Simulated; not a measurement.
# Collinear magnetic orders of CsNiCl3

A self-consistent run ends on one state, which hangs on the start. Several orders of CsNiCl3 are therefore started and their energies compared.

Calculated with an electronic-structure code; PBEsol with U = 6 eV on Ni d; plane-wave spin-polarised DFT, collinear, default PAW files, self-consistent single point.

### 1. Starting point

The structure is hexagonal, space group P6_3/mmc (No. 194). Conventional cell: a = 7.118 Å, b = 7.118 Å, c = 5.909 Å, α = 90.00°, β = 90.00°, γ = 120.00°. Cs has 12 Cl at 3.56 to 3.69 Å nearest. Nearest to Ni lie 6 Cl at 2.41 Å. Nearest to Cl lie 2 Ni at 2.41 Å and 4 Cs at 3.56 to 3.69 Å. Farther neighbours and most contacts between anions are not listed.

### 2. Run 1 (ferro ++)

A self-consistent run from these starting moments shows which magnetic state they lead to.

All moments start parallel, the simplest order.

Contents of input.yaml:

```yaml
crystal:
  lattice:
    - [7.1185, 0.0, 0.0]
    - [-3.55925, 6.1648018368, 0.0]
    - [0.0, 0.0, 5.9085]
  atoms:
    - { symbol: Cs, position: [0.3333333333, 0.6666666667, 0.75] }
    - { symbol: Cs, position: [0.6666666667, 0.3333333333, 0.25] }
    - { symbol: Ni, position: [0.0, 0.0, 0.0], spin: 2.0 }
    - { symbol: Ni, position: [0.0, 0.0, 0.5], spin: 2.0 }
    - { symbol: Cl, position: [0.15432, 0.30864, 0.25] }
    - { symbol: Cl, position: [0.84568, 0.15432, 0.75] }
    - { symbol: Cl, position: [0.69136, 0.84568, 0.25] }
    - { symbol: Cl, position: [0.84568, 0.69136, 0.75] }
    - { symbol: Cl, position: [0.15432, 0.84568, 0.25] }
    - { symbol: Cl, position: [0.30864, 0.15432, 0.75] }
magnetization:
  spin_polarized: true
kpoints:
  mp_grid: { grid: [6, 6, 6] }
hamiltonian:
  xc: pbesol
  hubbard: { sites: [{ species: Ni, l: d, u_eff: 6.0 }] }
scf:
  occupations: { method: fermi_dirac, width: 0.05 }
checkpoint:
  write: ground.run
  compress: false
  write_wavefunctions: false
  write_every: 100000
```

Run with:

```
$ dft run input.yaml --threads 8 --pin off --max-ram 16384MiB --backend cpu --events-out ev --progress --plain --runs-dir out
```

Numbers of over 12 decimals in the logs are rounded to 6 here.

What it wrote:

```text
Cs: projections on atomic orbitals take those of the free atom [Kr 4d10] 5s2 5p6 6s1, of charge +0.00 (hamiltonian.pseudopotentials.projection_atoms); the dataset's partial waves leave at most 8.5e-6 of an orbital's norm unspanned inside its sphere
Ni: projections on atomic orbitals take those of the free atom [Ne] 3s2 3p6 3d8 4s2, of charge +0.00 (hamiltonian.pseudopotentials.projection_atoms); the dataset's partial waves leave at most 1.6e-6 of an orbital's norm unspanned inside its sphere
Cl: projections on atomic orbitals take those of the free atom [Ne] 3s2 3p5, of charge +0.00 (hamiltonian.pseudopotentials.projection_atoms); the dataset's partial waves leave at most 2.1e-7 of an orbital's norm unspanned inside its sphere
Engine: dft, aarch64-unknown-linux-gnu
Pseudopotentials: kind: paw
Pseudopotential: Cs, paw, valence charge 9, recommended cutoff 420 eV (normal), Cs.paw
Pseudopotential: Ni, paw, valence charge 18, recommended cutoff 420 eV (normal), Ni.paw
Pseudopotential: Cl, paw, valence charge 7, recommended cutoff 420 eV (normal), Cl.paw
Functional definition: PBEsol
  exchange = pbesol_x
  correlation = pbesol_c
Crystal: 10 atoms, lattice volume = 259.289 Å³
Basis set: ecut = 420 eV, 5017 PW (Γ)
Bands: 60, of which v1, the nominal top of the filled ones, is band 48 counted from 1 (47 counted from 0)
Symmetry: 24 space group operations
Space group: P63/mmc (ITA 194), of the structure as read, at distance tolerance 6.4e-5 Å
Magnetic group: BNS 194.263 (UNI 1493), of the structure as read, at distance tolerance 6.4e-5 Å
k-points: 28 of 216
Non-local potential: Cs, projectors of the file, l = 0: 3, l = 1: 2, l = 2: 2, l = 3: 2
Non-local potential: Ni, projectors of the file, l = 0: 3, l = 1: 2, l = 2: 3, l = 3: 1
Non-local potential: Cl, projectors of the file, l = 0: 2, l = 1: 2, l = 2: 2
PAW form: soft (Blöchl's): semilocal exchange-correlation on the pseudo side does not see the compensation charge
PAW frozen core: Cs, regenerated for the run's functional, and the local potential with it (the file was generated under x = pbe(κ = 0.804, μ = 0.219515), c = pbe(β = 0.066725))
PAW frozen core: Ni, regenerated for the run's functional, and the local potential with it (the file was generated under x = pbe(κ = 0.804, μ = 0.219515), c = pbe(β = 0.066725))
PAW frozen core: Cl, regenerated for the run's functional, and the local potential with it (the file was generated under x = pbe(κ = 0.804, μ = 0.219515), c = pbe(β = 0.066725))
PAW one-centre angular grid: Cs, 194 points (default); XC on 64 Gauss nodes
PAW one-centre angular grid: Ni, 590 points (default); XC on 64 Gauss nodes
PAW one-centre angular grid: Cl, 110 points (default); XC on 64 Gauss nodes
Initial density: superposition of atomic densities (chi_scale 0.1, normalization cell, long waves kept (reshape's long-wave potential 0.01 eV rms))
Starting moments: Σ|m| = 4 μB on 2 of 10 sites
Initial wavefunctions: pseudopotential atomic-orbital guess
Functional: x = pbesol(κ = 0.804, μ = 0.123457), c = pbesol(β = 0.046)
SCF iter   1: F=—  HF=-29167.987034 eV  |F-HF|=—  |Δ(HF+E_count)|=         —  Δρ=1.76e-1 (↑3.67e-2 ↓1.76e-1)  dr2=1.07e2  dr2_m=1.25e1  M=1.763 μB ∫|m|=1.800 μB  β_m=0.30  ethr=3.10e-3  ⟨swp⟩=8.4  Hψ=14360  notcnv=0
preconditioner: auto → Kerker (q_TF=auto, 2.312 Å⁻¹)  [metal: Δε(μ)=0.006 eV  Ē_g=11.215 eV  σ=0.050 eV  W_gap=0.03  n_scr=58 (ndim 8)  ℏωp=20.1 eV  f_vac=0.008  D(μ)=16.66/eV (n_scr^D=162)]
spin=Collinear: Kerker preconditioning applied to the charge; magnetization (m = ρ↑ − ρ↓) channel mixes plain (no charge-response kernel on spin).
SCF iter   2: F=—  HF=-29154.567765 eV  |F-HF|=—  |Δ(HF+E_count)|=    1.34e1  Δρ=3.44e-2 (↑2.02e-2 ↓3.44e-2)  dr2=4.11e0  dr2_m=4.42e-1  M=3.999 μB ∫|m|=4.066 μB  β_m=0.30  ethr=3.10e-3  ⟨swp⟩=4.0  Hψ=8960  notcnv=0  defer=185
preconditioner: auto → Resta (q_TF=auto, 2.312 Å⁻¹)  ε∞=4.7  [insulator: Δε(μ)=0.592 eV  Ē_g=10.391 eV  σ=0.050 eV  W_gap=0.99  n_scr=58 (ndim 8)  ℏωp=20.1 eV  f_vac=0.009  D(μ)=0.02/eV (n_scr^D=0)  ε∞_Penn≈4.7]
spin=Collinear: Resta preconditioning applied to the charge; magnetization (m = ρ↑ − ρ↓) channel mixes plain (no charge-response kernel on spin).
SCF iter   3: F=—  HF=-29154.195769 eV  |F-HF|=—  |Δ(HF+E_count)|=   3.72e-1  Δρ=2.22e-2 (↑8.44e-3 ↓2.22e-2)  dr2=1.91e0  dr2_m=2.52e-1  M=4.000 μB ∫|m|=4.069 μB  β_m=1.00  ethr=3.10e-3  ⟨swp⟩=2.8  Hψ=7078  notcnv=0  defer=186
SCF iter   4: F=—  HF=-29154.311626 eV  |F-HF|=—  |Δ(HF+E_count)|=   1.16e-1  Δρ=1.16e-2 (↑6.98e-3 ↓1.16e-2)  dr2=3.77e-1  dr2_m=1.42e-1  M=4.000 μB ∫|m|=4.150 μB  β_m=1.00  ethr=1.99e-3  ⟨swp⟩=3.1  Hψ=6823  notcnv=0  defer=186
SCF iter   5: F=—  HF=-29154.989526 eV  |F-HF|=—  |Δ(HF+E_count)|=   6.78e-1  Δρ=1.22e-2 (↑2.74e-3 ↓1.22e-2)  dr2=6.36e-1  dr2_m=5.97e-2  M=4.000 μB ∫|m|=4.153 μB  β_m=1.00  ethr=3.93e-4  ⟨swp⟩=3.3  Hψ=6978  notcnv=0  defer=190
SCF iter   6: F=—  HF=-29155.354525 eV  |F-HF|=—  |Δ(HF+E_count)|=   3.65e-1  Δρ=3.43e-3 (↑2.61e-3 ↓3.43e-3)  dr2=1.39e-1  dr2_m=6.79e-4  M=4.000 μB ∫|m|=4.129 μB  β_m=1.00  ethr=3.93e-4  ⟨swp⟩=2.9  Hψ=5272  notcnv=0  defer=190
SCF iter   7: F=—  HF=-29155.682699 eV  |F-HF|=—  |Δ(HF+E_count)|=   3.28e-1  Δρ=9.98e-3 (↑4.56e-3 ↓9.98e-3)  dr2=4.38e-1  dr2_m=1.90e-2  M=4.000 μB ∫|m|=4.113 μB  β_m=0.30  ethr=1.45e-4  ⟨swp⟩=3.6  Hψ=7350  notcnv=0  defer=274
Mixer restart at iter 7: flushing history
spin-set hold released at iteration 7 (site moments contracting): the magnetisation degrees of freedom join the quasi-Newton model from the next iteration; the mixer history was flushed
SCF iter   8: F=—  HF=-29155.766329 eV  |F-HF|=—  |Δ(HF+E_count)|=   8.36e-2  Δρ=2.95e-3 (↑7.44e-4 ↓2.95e-3)  dr2=1.52e-2  dr2_m=6.52e-3  M=4.000 μB ∫|m|=4.121 μB  β_m=0.34  ethr=1.45e-4  ⟨swp⟩=3.0  Hψ=6857  notcnv=0  defer=258
SCF iter   9: F=—  HF=-29155.876337 eV  |F-HF|=—  |Δ(HF+E_count)|=   1.10e-1  Δρ=2.45e-3 (↑1.60e-3 ↓2.45e-3)  dr2=8.30e-3  dr2_m=8.95e-3  M=4.000 μB ∫|m|=4.118 μB  β_m=0.37  ethr=1.58e-5  ⟨swp⟩=2.1  Hψ=6240  notcnv=0  defer=254
[...]
SCF iter  12: F=—  HF=-29156.018480 eV  |F-HF|=—  |Δ(HF+E_count)|=   7.72e-5  Δρ=2.48e-4 (↑6.99e-5 ↓2.48e-4)  dr2=1.80e-4  dr2_m=2.18e-5  M=4.000 μB ∫|m|=4.102 μB  β_m=0.90  ethr=6.58e-7  ⟨swp⟩=2.1  Hψ=4926  notcnv=0  defer=320
SCF iter  13: F=—  HF=-29156.018476 eV  |F-HF|=—  |Δ(HF+E_count)|=   3.69e-6  Δρ=9.85e-5 (↑1.82e-5 ↓9.85e-5)  dr2=3.06e-5  dr2_m=4.52e-6  M=4.000 μB ∫|m|=4.102 μB  β_m=0.95  ethr=1.87e-7  ⟨swp⟩=2.1  Hψ=3731  notcnv=0  defer=320
SCF iter  14: F=—  HF=-29156.018474 eV  |F-HF|=—  |Δ(HF+E_count)|=   2.24e-6  Δρ=1.51e-5 (↑3.74e-6 ↓1.51e-5)  dr2=4.19e-7  dr2_m=1.59e-7  M=4.000 μB ∫|m|=4.102 μB  β_m=0.97  ethr=3.18e-8  ⟨swp⟩=2.0  Hψ=4436  notcnv=0  defer=320
SCF iter  15: F=—  HF=-29156.018475 eV  |F-HF|=—  |Δ(HF+E_count)|=   5.15e-7  Δρ=8.66e-6 (↑8.67e-7 ↓8.66e-6)  dr2=1.08e-7  dr2_m=4.92e-8  M=4.000 μB ∫|m|=4.102 μB  β_m=0.99  ethr=1.04e-10  ⟨swp⟩=3.3  Hψ=8968  notcnv=0
SCF iter  16: F=-29156.018475 eV  HF=-29156.018475 eV  |F-HF|=6.73e-9  |Δ(HF+E_count)|=   5.97e-8  Δρ=2.37e-6 (↑6.12e-7 ↓2.37e-6)  dr2=6.44e-9  dr2_m=3.67e-9  M=4.000 μB ∫|m|=4.102 μB  ethr=1.04e-10  ⟨swp⟩=3.0  Hψ=7830  notcnv=0
SCF 1 converged in 16 iterations: F = -29156.018475 eV  dr2 = 6.44e-9
  greatest PAW one-centre occupation: 1.002 electrons in one spin orbital (limit 2), on the Ni atom at site 3 (counted from 0), in its partial waves of l = 1
Symmetry: 12 space group operations
k-points: 32 of 216
Initial density: read from a saved state, or passed on in memory by an earlier SCF of this step, an earlier step, the calling program or the single point that the run made first
Starting moments: Σ|m| = 4 μB on 2 of 10 sites; this step starts from the density that it was given
Initial wavefunctions: those read from a saved state, or passed on in memory by an earlier step or the calling program
iter 1 solved again at ethr=6.58e-12 eV; its pass at ethr=1.04e-6 eV (dr2=6.32e-9 eV) is discarded
SCF iter   1: F=—  HF=-29156.018475 eV  |F-HF|=—  |Δ(HF+E_count)|=         —  Δρ=2.36e-6 (↑6.12e-7 ↓2.36e-6)  dr2=6.26e-9  dr2_m=3.65e-9  M=4.000 μB ∫|m|=4.102 μB  ethr=6.58e-12  ⟨swp⟩=1.0  Hψ=19875  notcnv=0
preconditioner: auto → Resta (q_TF=auto, 2.312 Å⁻¹)  ε∞=3.9  [insulator: Δε(μ)=2.758 eV  Ē_g=12.093 eV  σ=0.050 eV  W_gap=1.00  n_scr=58 (ndim 8)  ℏωp=20.6 eV  f_vac=0.044  D(μ)=0.00/eV (n_scr^D=0)  ε∞_Penn≈3.9]
spin=Collinear: Resta preconditioning applied to the charge; magnetization (m = ρ↑ − ρ↓) channel mixes plain (no charge-response kernel on spin).
SCF iter   2: F=—  HF=-29156.011496 eV  |F-HF|=—  |Δ(HF+E_count)|=   6.98e-3  Δρ=9.27e-4 (↑3.20e-4 ↓9.27e-4)  dr2=3.50e-3  dr2_m=2.49e-4  M=4.000 μB ∫|m|=4.100 μB  ethr=1.04e-6  ⟨swp⟩=1.0  Hψ=13571  notcnv=0
SCF iter   3: F=—  HF=-29156.018455 eV  |F-HF|=—  |Δ(HF+E_count)|=   6.96e-3  Δρ=8.57e-5 (↑4.61e-5 ↓8.57e-5)  dr2=5.50e-5  dr2_m=1.39e-6  M=4.000 μB ∫|m|=4.102 μB  ethr=1.04e-6  ⟨swp⟩=1.0  Hψ=7936  notcnv=0
SCF iter   4: F=—  HF=-29156.018475 eV  |F-HF|=—  |Δ(HF+E_count)|=   1.99e-5  Δρ=5.81e-6 (↑2.55e-6 ↓5.81e-6)  dr2=1.17e-7  dr2_m=7.62e-9  M=4.000 μB ∫|m|=4.102 μB  ethr=7.16e-8  ⟨swp⟩=1.0  Hψ=7936  notcnv=0
an SCF along what the orbitals of the run's state read of its open shells (or to have them read: on a GPU, or by another smearing), with 12 of the crystal's symmetry operations given up (32 k-points in place of 28), reached no lower state that the run goes on to. This is no proof of a minimum
SCF converged after 16 iterations
Magnetization: 4.0000 μB (50.0000 up, 46.0000 down)
Absolute magnetization: 4.0978 μB (∫|ρ↑−ρ↓|, with the PAW one-centre terms)
Spin contamination: 0.0049 ħ² per cell (⟨S²⟩ above its minimum at these occupations)
Per-site moments (μB) at R_I (Å): [(0.00385839, 1.469533), (0.00385839, 1.469533), (1.650285, 0.993618), (1.650285, 0.993618), (0.085779, 0.993618), (0.085779, 0.993618), (0.085779, 0.993618), (0.085779, 0.993618), (0.085779, 0.993618), (0.085779, 0.993618)]
Free energy (F): -29156.018475 eV
Harris-Foulkes:  -29156.018475 eV  (|F-HF|=6.73e-9)
Internal energy: -29156.018475 eV  (E = F + TS)
E sigma→0 (E₀):  -29156.018475 eV
Fermi energy:    5.197928 eV
--- Per-component energies (eV) ---
  E_band       = -1244.332951
  E_kinetic    = 1801.661918
  E_local      = -15302.516157  (includes V_loc(G=0)·N_el)
  E_nonlocal   = 1519.659161
  E_hartree    = 6526.201070
  E_xc         = -1145.958478
  E_vxc        = -1193.608879  (∫ρ·V_xc dr)
  E_hubbard    = 1.969239  (on-site DFT+U / exact-exchange correction)
  E_vhub       = -46.133379  (the Hubbard potential's part of the band-sum identity)
  E_paw        = -17010.236466  (= ΣΔE_a)
  E_vpaw       = -1075.801516  (= ΣTr[D̂ρ^β])
  E_aug_tail   = 0.001602  (compensation charges beyond the density's cutoff)
  E_ewald      = -5547.953853
  E_core_change = 1.153490  (= ΣΔE_core)
  E_smearing   = -0.000000  (= −TS)
  E_closure    = -0.000000  (closes the sum)
  Σ components = -29156.018475   (vs F -29156.018475, Δ=0.00e0)
Occupation matrices written to <dir>
```

Run time: 77 s. Hardware: 8 threads of Arm Neoverse N1, shared host; peak memory 2.9 GiB.

Site moment by atom:

```tsv
atom	site moment (μB)
Cs1	0.00
Cs2	0.00
Ni3	1.65
Ni4	1.65
Cl5	0.09
Cl6	0.09
Cl7	0.09
Cl8	0.09
Cl9	0.09
Cl10	0.09
```

The run ends ferromagnetic, with moments up to 1.65 μB.

### 3. Start 2: antiferro +−

Opposed moments come next; the k mesh has the same density, so that energies compare.

The shells start from the occupation matrices of the lowest run so far, in the hope that the orders share one orbital state.

Edit input.yaml of step 2 so:

```diff
@@ -9,3 +9,3 @@
     - { symbol: Ni, position: [0.0, 0.0, 0.0], spin: 2.0 }
-    - { symbol: Ni, position: [0.0, 0.0, 0.5], spin: 2.0 }
+    - { symbol: Ni, position: [0.0, 0.0, 0.5], spin: -2.0 }
     - { symbol: Cl, position: [0.15432, 0.30864, 0.25] }
@@ -22,5 +22,38 @@
   xc: pbesol
-  hubbard: { sites: [{ species: Ni, l: d, u_eff: 6.0 }] }
+  hubbard:
+    occupation_matrices:
+      a2_more:
+        matrix:
+          - [0.9972, 0.0, 0.0, 0.0, 0.0]
+          - [0.0, 0.9974, 0.0, 0.0, -0.0002]
+          - [0.0, 0.0, 0.9974, -0.0002, 0.0]
+          - [0.0, 0.0, -0.0002, 0.9979, 0.0]
+          - [0.0, -0.0002, 0.0, 0.0, 0.9979]
+      a2_less:
+        matrix:
+          - [0.9949, 0.0, 0.0, 0.0, 0.0]
+          - [0.0, 0.4526, 0.0, 0.0, -0.3808]
+          - [0.0, 0.0, 0.4526, -0.3808, 0.0]
+          - [0.0, 0.0, -0.3808, 0.7288, 0.0]
+          - [0.0, -0.3808, 0.0, 0.0, 0.7288]
+      a3_more:
+        matrix:
+          - [0.9972, 0.0, 0.0, 0.0, 0.0]
+          - [0.0, 0.9974, 0.0, 0.0, 0.0002]
+          - [0.0, 0.0, 0.9974, 0.0002, 0.0]
+          - [0.0, 0.0, 0.0002, 0.9979, 0.0]
+          - [0.0, 0.0002, 0.0, 0.0, 0.9979]
+      a3_less:
+        matrix:
+          - [0.9949, 0.0, 0.0, 0.0, 0.0]
+          - [0.0, 0.4526, 0.0, 0.0, 0.3808]
+          - [0.0, 0.0, 0.4526, 0.3808, 0.0]
+          - [0.0, 0.0, 0.3808, 0.7288, 0.0]
+          - [0.0, 0.3808, 0.0, 0.0, 0.7288]
+    sites:
+      - { site: 2, l: d, u_eff: 6.0, starting_ns: [{ spin: up, occupation_matrix: a2_more }, { spin: down, occupation_matrix: a2_less }] }
+      - { site: 3, l: d, u_eff: 6.0, starting_ns: [{ spin: up, occupation_matrix: a3_less }, { spin: down, occupation_matrix: a3_more }] }
 scf:
   occupations: { method: fermi_dirac, width: 0.05 }
+  lower_state_search: "off"
 checkpoint:
```

What it wrote:

```text
[...]
Crystal: 10 atoms, lattice volume = 259.289 Å³
Basis set: ecut = 420 eV, 5017 PW (Γ)
Bands: 60, of which v1, the nominal top of the filled ones, is band 48 counted from 1 (47 counted from 0)
Symmetry: 12 space group operations
[...]
k-points: 34 of 216
[...]
Starting moments: Σ|m| = 4 μB on 2 of 10 sites
Starting magnetic order: altermagnet, g-wave, bulk spin-momentum locking; spin-degenerate planes through Γ normal to [0 0 1], [1 -1 0], [1 2 0], [2 1 0] of the run's lattice
[...]
SCF iter   1: F=—  HF=-29165.829993 eV  |F-HF|=—  |Δ(HF+E_count)|=         —  Δρ=1.07e-1 (↑1.07e-1 ↓1.07e-1)  dr2=8.01e1  dr2_m=7.86e0  M=-0.000 μB ∫|m|=2.398 μB  β_m=0.30  ethr=3.10e-3  ⟨swp⟩=7.4  Hψ=16867  notcnv=0  defer=72
[...]
SCF iter  16: F=-29156.026819 eV  HF=-29156.026819 eV  |F-HF|=3.11e-9  |Δ(HF+E_count)|=   9.09e-8  Δρ=3.71e-7 (↑3.42e-7 ↓3.71e-7)  dr2=1.76e-9  dr2_m=1.10e-10  M=0.000 μB ∫|m|=3.863 μB  ethr=2.71e-11  ⟨swp⟩=1.0  Hψ=11428  notcnv=0
SCF 1 converged in 16 iterations: F = -29156.026819 eV  dr2 = 1.76e-9
[...]
SCF converged after 16 iterations
an eigenvalue changed by more than its tolerance at an iteration that met the thresholds in force, so the SCF went on 2 times, its first undamped step at iteration 14: the last check found none over its tolerance
Magnetization: 0.0000 μB (48.0000 up, 48.0000 down)
Absolute magnetization: 3.8566 μB (∫|ρ↑−ρ↓|, with the PAW one-centre terms)
[...]
Per-site moments (μB) at R_I (Å): [(-3.039167627477268e-9, 1.469533), (-3.0391673144060546e-9, 1.469533), (1.649867, 0.993618), (-1.649866, 0.993618), (-1.1671338003654584e-7, 0.993618), (-1.1671338001877404e-7, 0.993618), (-1.1671338003963694e-7, 0.993618), (-1.1671337997622548e-7, 0.993618), (-1.1671337994174736e-7, 0.993618), (-1.1671337999648771e-7, 0.993618)]
Free energy (F): -29156.026819 eV
[...]
Internal energy: -29156.026819 eV  (E = F + TS)
E sigma→0 (E₀):  -29156.026819 eV
Fermi energy:    5.199606 eV
[...]
--- Specified on-site occupations, and those of the state reported ---
  electrons in the specified blocks: 16.6910 specified, 16.6896 found
  site 3 (l=d) ↑: largest change of an orbital's occupation 0.0033; electrons 3.3577 specified, 3.3579 found; spectral distance 0.0003
  site 2 (l=d) ↓: largest change of an orbital's occupation 0.0033; electrons 3.3577 specified, 3.3579 found; spectral distance 0.0003
[...]
Occupation matrices written to <dir>
```

It took 32 s on 8 threads; peak memory 1.8 GiB; 4.2 min of CPU time.

Site moment by atom:

```tsv
atom	site moment (μB)
Cs1	0.00
Cs2	0.00
Ni3	1.65
Ni4	-1.65
Cl5	0.00
Cl6	0.00
Cl7	0.00
Cl8	0.00
Cl9	0.00
Cl10	0.00
```

The run ends antiferromagnetic, with moments up to 1.65 μB, 0.834 meV an atom below the first run in free energy.

(Continued in part 2 of 2.)

[Logs and program files are shortened in this print: banners, set-up blocks, solver, clock and traceback lines can be left out without a mark of their own.]

[Logs are printed without paths, hosts, clocks, repeated set-up lines and the standing remarks that a program may print on its own settings, such as how far it seeks lower states.]

[Hosts, paths, dates, database ids (printed as entryN), source tags and the programs' standing remarks are cut or masked in the printed files.]

[Where a cell is said to come from a database of computed structures, the database is the Materials Project.]
